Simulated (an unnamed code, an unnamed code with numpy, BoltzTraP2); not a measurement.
# Strain and the band edges of AgCl (Chlorargyrite), part 2 of 2

Aim: how do the band edges of AgCl (Chlorargyrite) move and split under small strains? The cell was relaxed beforehand at this level; its volume lies 6.2 % under that of the starting entry.

unnamed code; DFT LDA, scalar-relativistic, plane waves, PAW.

So far. Step 6 (Strained cell: along z, +0.5 %): At this level the gap is 0.61 eV on the k-mesh of the self-consistent run, which can miss the band edges. Step 7 (Strained cell: along z, -0.5 %): The run ends at a pressure of 0.36 GPa.

The database entry behind the starting cell differs from later determinations by our own check (an axis about 1.4 % short against later determinations), so it need not match the best structure at ambient conditions.

## 8. Strained cell: shear along [111], +0.5 %

A shear along [111] gives the trigonal potential and C44.

The cell differs from the one that the last finished run ended in (a 3.776 → 3.805 Å, b 3.776 → 3.805 Å, c 3.786 → 3.805 Å, α 59.9 → 59.3°, β 59.9 → 59.3°, γ 60.2 → 59.3°).

The input, input.yaml:

```yaml
crystal:
  lattice:
    - [0.0267706755, 2.6904528868, 2.6904528868]
    - [2.6904528868, 0.0267706755, 2.6904528868]
    - [2.6904528868, 2.6904528868, 0.0267706755]
  atoms:
    - { symbol: Ag, position: [0.0, 0.0, 0.0] }
    - { symbol: Cl, position: [0.5, 0.5, 0.5] }
kpoints:
  mp_grid: { grid: [8, 8, 8] }
hamiltonian:
  xc: lda
scf:
  occupations: { method: gaussian, width: 0.01 }
  n_extra_bands: 7
output:
  forces: true
  stress: true
  eigenvalues: true
  eigenstates:
    kpoints:
      - [0.0, 0.0, 0.0]
      - [0.0, 0.5, 0.0]
      - [0.5, 0.0, 0.0]
      - [0.0, 0.0, 0.5]
      - [0.5, 0.5, 0.5]
  write_potential: true
  volumetric_format: npy
```

Launch:

```sh
dft run input.yaml --threads 2 --pin off --max-ram 5120MiB --backend cpu --events-out ev --progress --plain --runs-dir out
```

Numbers of over 12 decimals in the logs are rounded to 6 here.

The log of the run:

```text
[...]
Crystal: 2 atoms, lattice volume = 38.369 Å³
Basis set: ecut = 420 eV, 737 PW (Γ)
Bands: 20, of which v1, the nominal top of the filled ones, is band 13 counted from 1 (12 counted from 0)
Symmetry: 12 space group operations
[...]
k-points: 65 of 512
[...]
k-point 0: bands = [... 9 lower, 6.7419, 6.8905, 6.9699, 6.9699, 10.3231, 20.0866, 20.2619, 20.2619, ... 3 higher]
  k-point 1: bands = [... 9 lower, 6.7706, 7.0803, 7.7776, 7.8055, 11.1344, 18.8459, 19.8202, 19.9754, ... 3 higher]
  k-point 2: bands = [... 9 lower, 6.9424, 7.2552, 8.7036, 8.7100, 12.5243, 17.2458, 18.4787, 18.6047, ... 3 higher]
  k-point 64: bands = [... 9 lower, 7.1750, 7.5374, 9.6829, 9.6829, 13.4093, 16.5493, 16.9520, 16.9520, ... 3 higher]
[key lines of the parts left out:]
SCF converged after 7 iterations
Free energy (F): -8502.927697 eV
Fermi energy:    10.018452 eV
P = ⅓ Tr σ = -0.0000 GPa (-0.000 kbar)
```

The job ended after 1.7 s (2 threads of Arm Neoverse V2, shared host; peak memory 0.31 GiB; 3.3 s of CPU time).

From the run's Fermi level; bands 1 to 13 are filled. Levels at the listed points:

```tsv
k1	k2	k3	band 11 (eV)	band 12 (eV)	band 13 (eV)	band 14 (eV)	band 15 (eV)	band 16 (eV)
0	0	0	-3.128	-3.049	-3.049	0.3046	10.07	10.24
0	0.5	0	-2.442	-0.3299	-0.3048	3.31	6.629	6.736
0.5	0	0	-2.442	-0.3299	-0.3048	3.31	6.629	6.736
0	0	0.5	-2.442	-0.3299	-0.3048	3.31	6.629	6.736
0.5	0.5	0.5	-2.481	-0.3356	-0.3356	3.391	6.531	6.934
```

The run ends at a pressure of 0.00 GPa.

## 9. Strained cell: shear along [111], -0.5 %

The same strain reversed: the difference of the two runs gives the linear term.

The cell differs from the one that the last finished run ended in (a 3.805 → 3.767 Å, b 3.805 → 3.767 Å, c 3.805 → 3.767 Å, α 59.3 → 60.7°, β 59.3 → 60.7°, γ 59.3 → 60.7°).

input.yaml, the sections that differ from step 8:

```yaml
crystal:
  lattice:
    - [-0.0267706755, 2.6636822114, 2.6636822114]
    - [2.6636822114, -0.0267706755, 2.6636822114]
    - [2.6636822114, 2.6636822114, -0.0267706755]
  atoms:
    - { symbol: Ag, position: [0.0, 0.0, 0.0] }
    - { symbol: Cl, position: [0.5, 0.5, 0.5] }
# kpoints, hamiltonian, scf, output: as in step 8
```

The log of the run:

```text
[...]
Crystal: 2 atoms, lattice volume = 38.369 Å³
Basis set: ecut = 420 eV, 737 PW (Γ)
Bands: 20, of which v1, the nominal top of the filled ones, is band 13 counted from 1 (12 counted from 0)
Symmetry: 12 space group operations
[...]
k-points: 65 of 512
[...]
k-point 0: bands = [... 9 lower, 6.7412, 6.9177, 6.9177, 6.9948, 10.3231, 20.1440, 20.1440, 20.3223, ... 3 higher]
  k-point 1: bands = [... 9 lower, 6.7785, 7.0694, 7.7797, 7.8074, 11.1283, 18.7858, 19.8468, 20.0052, ... 3 higher]
  k-point 2: bands = [... 9 lower, 6.9444, 7.2461, 8.7005, 8.7063, 12.5223, 17.1975, 18.5198, 18.6493, ... 3 higher]
  k-point 64: bands = [... 9 lower, 7.1964, 7.5936, 9.7102, 9.7102, 13.2902, 16.6970, 16.7474, 16.7474, ... 3 higher]
[key lines of the parts left out:]
SCF converged after 7 iterations
Free energy (F): -8502.927699 eV
Fermi energy:    10.016699 eV
P = ⅓ Tr σ = -0.0001 GPa (-0.001 kbar)
```

Wall time 1.7 s (2 threads); peak memory 0.31 GiB.

From the run's Fermi level; bands 1 to 13 are filled. Levels at the listed points:

```tsv
k1	k2	k3	band 11 (eV)	band 12 (eV)	band 13 (eV)	band 14 (eV)	band 15 (eV)	band 16 (eV)
0	0	0	-3.099	-3.099	-3.022	0.3064	10.13	10.13
0	0.5	0	-2.458	-0.3374	-0.312	3.351	6.582	6.803
0.5	0	0	-2.458	-0.3374	-0.312	3.351	6.582	6.803
0	0	0.5	-2.458	-0.3374	-0.312	3.351	6.582	6.803
0.5	0.5	0.5	-2.423	-0.3065	-0.3065	3.273	6.68	6.731
```

The run ends at a pressure of 0.00 GPa.

## 10. Deformation potentials

Levels of different cells share no zero. Differences between bands need none; single edges are taken against the potential at the nuclei and a deep semicore band.

This step: DFT LDA, scalar-relativistic, plane waves, PAW (unnamed code with numpy post-processing).

This step gave:

| Quantity | Value |
| --- | --- |
| bulk modulus | 69.5 GPa |
| conduction volume potential | -4.35 eV, from the deepest semicore band |
| valence volume potential | -3.951 eV, from the deepest semicore band |
| C11 | 97.7 GPa |
| C12 | 55.4 GPa |
| C44 | 4.5 GPa |
| effective acoustic potentials | 4.35 eV, electrons, as the scattering model takes them: the volume part, with a shear part where a uniaxial potential or b and d were obtained; below cubic symmetry the r.m.s. over the strain directions that were run, each counted once |
| volume deformation potential of the gap | -0.399 eV, dE_gap/dlnV |
| pressure coefficient of the gap | 5.7 meV/GPa |

Central differences at +-0.005; hydro per unit volume strain; trig: xy = yz = xz; mean over a degenerate set; potential at the nuclei: smooth potential under a Gaussian of 0.2 Å, mean over atoms; neither reference gives absolute potentials. Deformation, by row:

```tsv
strain	band	point	kx (Å⁻¹)	ky (Å⁻¹)	kz (Å⁻¹)	dE/d(strain), from the electrostatic potential at the nuclei (eV)	the same from the deepest semicore band (eV)	lowest branch less the mean (eV)	highest branch less the mean (eV)
hydro	conduction	Γ	0	0	0	-4.495	-4.35	-	-
hydro	valence	L	-0.587	0.587	-0.587	-4.096	-3.951	0	0
zz	conduction	Γ	0	0	0	-4.498	-4.353	-	-
zz	valence	L	-0.587	0.587	-0.587	-4.097	-3.952	-3.568	3.568
trig	conduction	Γ	0	0	0	0.003	0	-	-
trig	valence	L	-0.587	0.587	-0.587	0.915	0.911	-2.523	2.523
trig	valence	L	-0.587	-0.587	-0.587	-2.728	-2.731	0	0
```

One per cent more volume, by uniform scaling, moves the gap of 0.63 eV by -4 meV.

## 11. Results

| Item | Value |
| --- | --- |
| bulk modulus | 69.5 GPa |
| conduction volume potential | -4.35 eV, from the deepest semicore band |
| valence volume potential | -3.951 eV, from the deepest semicore band |
| C11 | 97.7 GPa |
| C12 | 55.4 GPa |
| C44 | 4.5 GPa |
| effective acoustic potentials | 4.35 eV, electrons, as the scattering model takes them: the volume part, with a shear part where a uniaxial potential or b and d were obtained; below cubic symmetry the r.m.s. over the strain directions that were run, each counted once |
| volume deformation potential of the gap | -0.399 eV, dE_gap/dlnV |
| pressure coefficient of the gap | 5.7 meV/GPa |

In words: The gap changes by -0.40 eV per unit of uniform volume strain, and by 6 meV per GPa of hydrostatic pressure. Uniform shrinking of the cell opens the gap. Differences between bands need no reference. Shifts of a single edge depend on the reference, and neither one used here is absolute. Spin–orbit coupling is left out, which can shift and split bands of the heavier elements.

[Launcher and loader lines and one remark on files are left out of these logs.]

[Logs are printed without paths, hosts, clocks, repeated set-up lines and the standing remarks that a program may print on its own settings, such as how far it seeks lower states.]

[Hosts, paths, dates, database ids (printed as entryN), source tags and the programs' standing remarks are cut or masked in the printed files.]
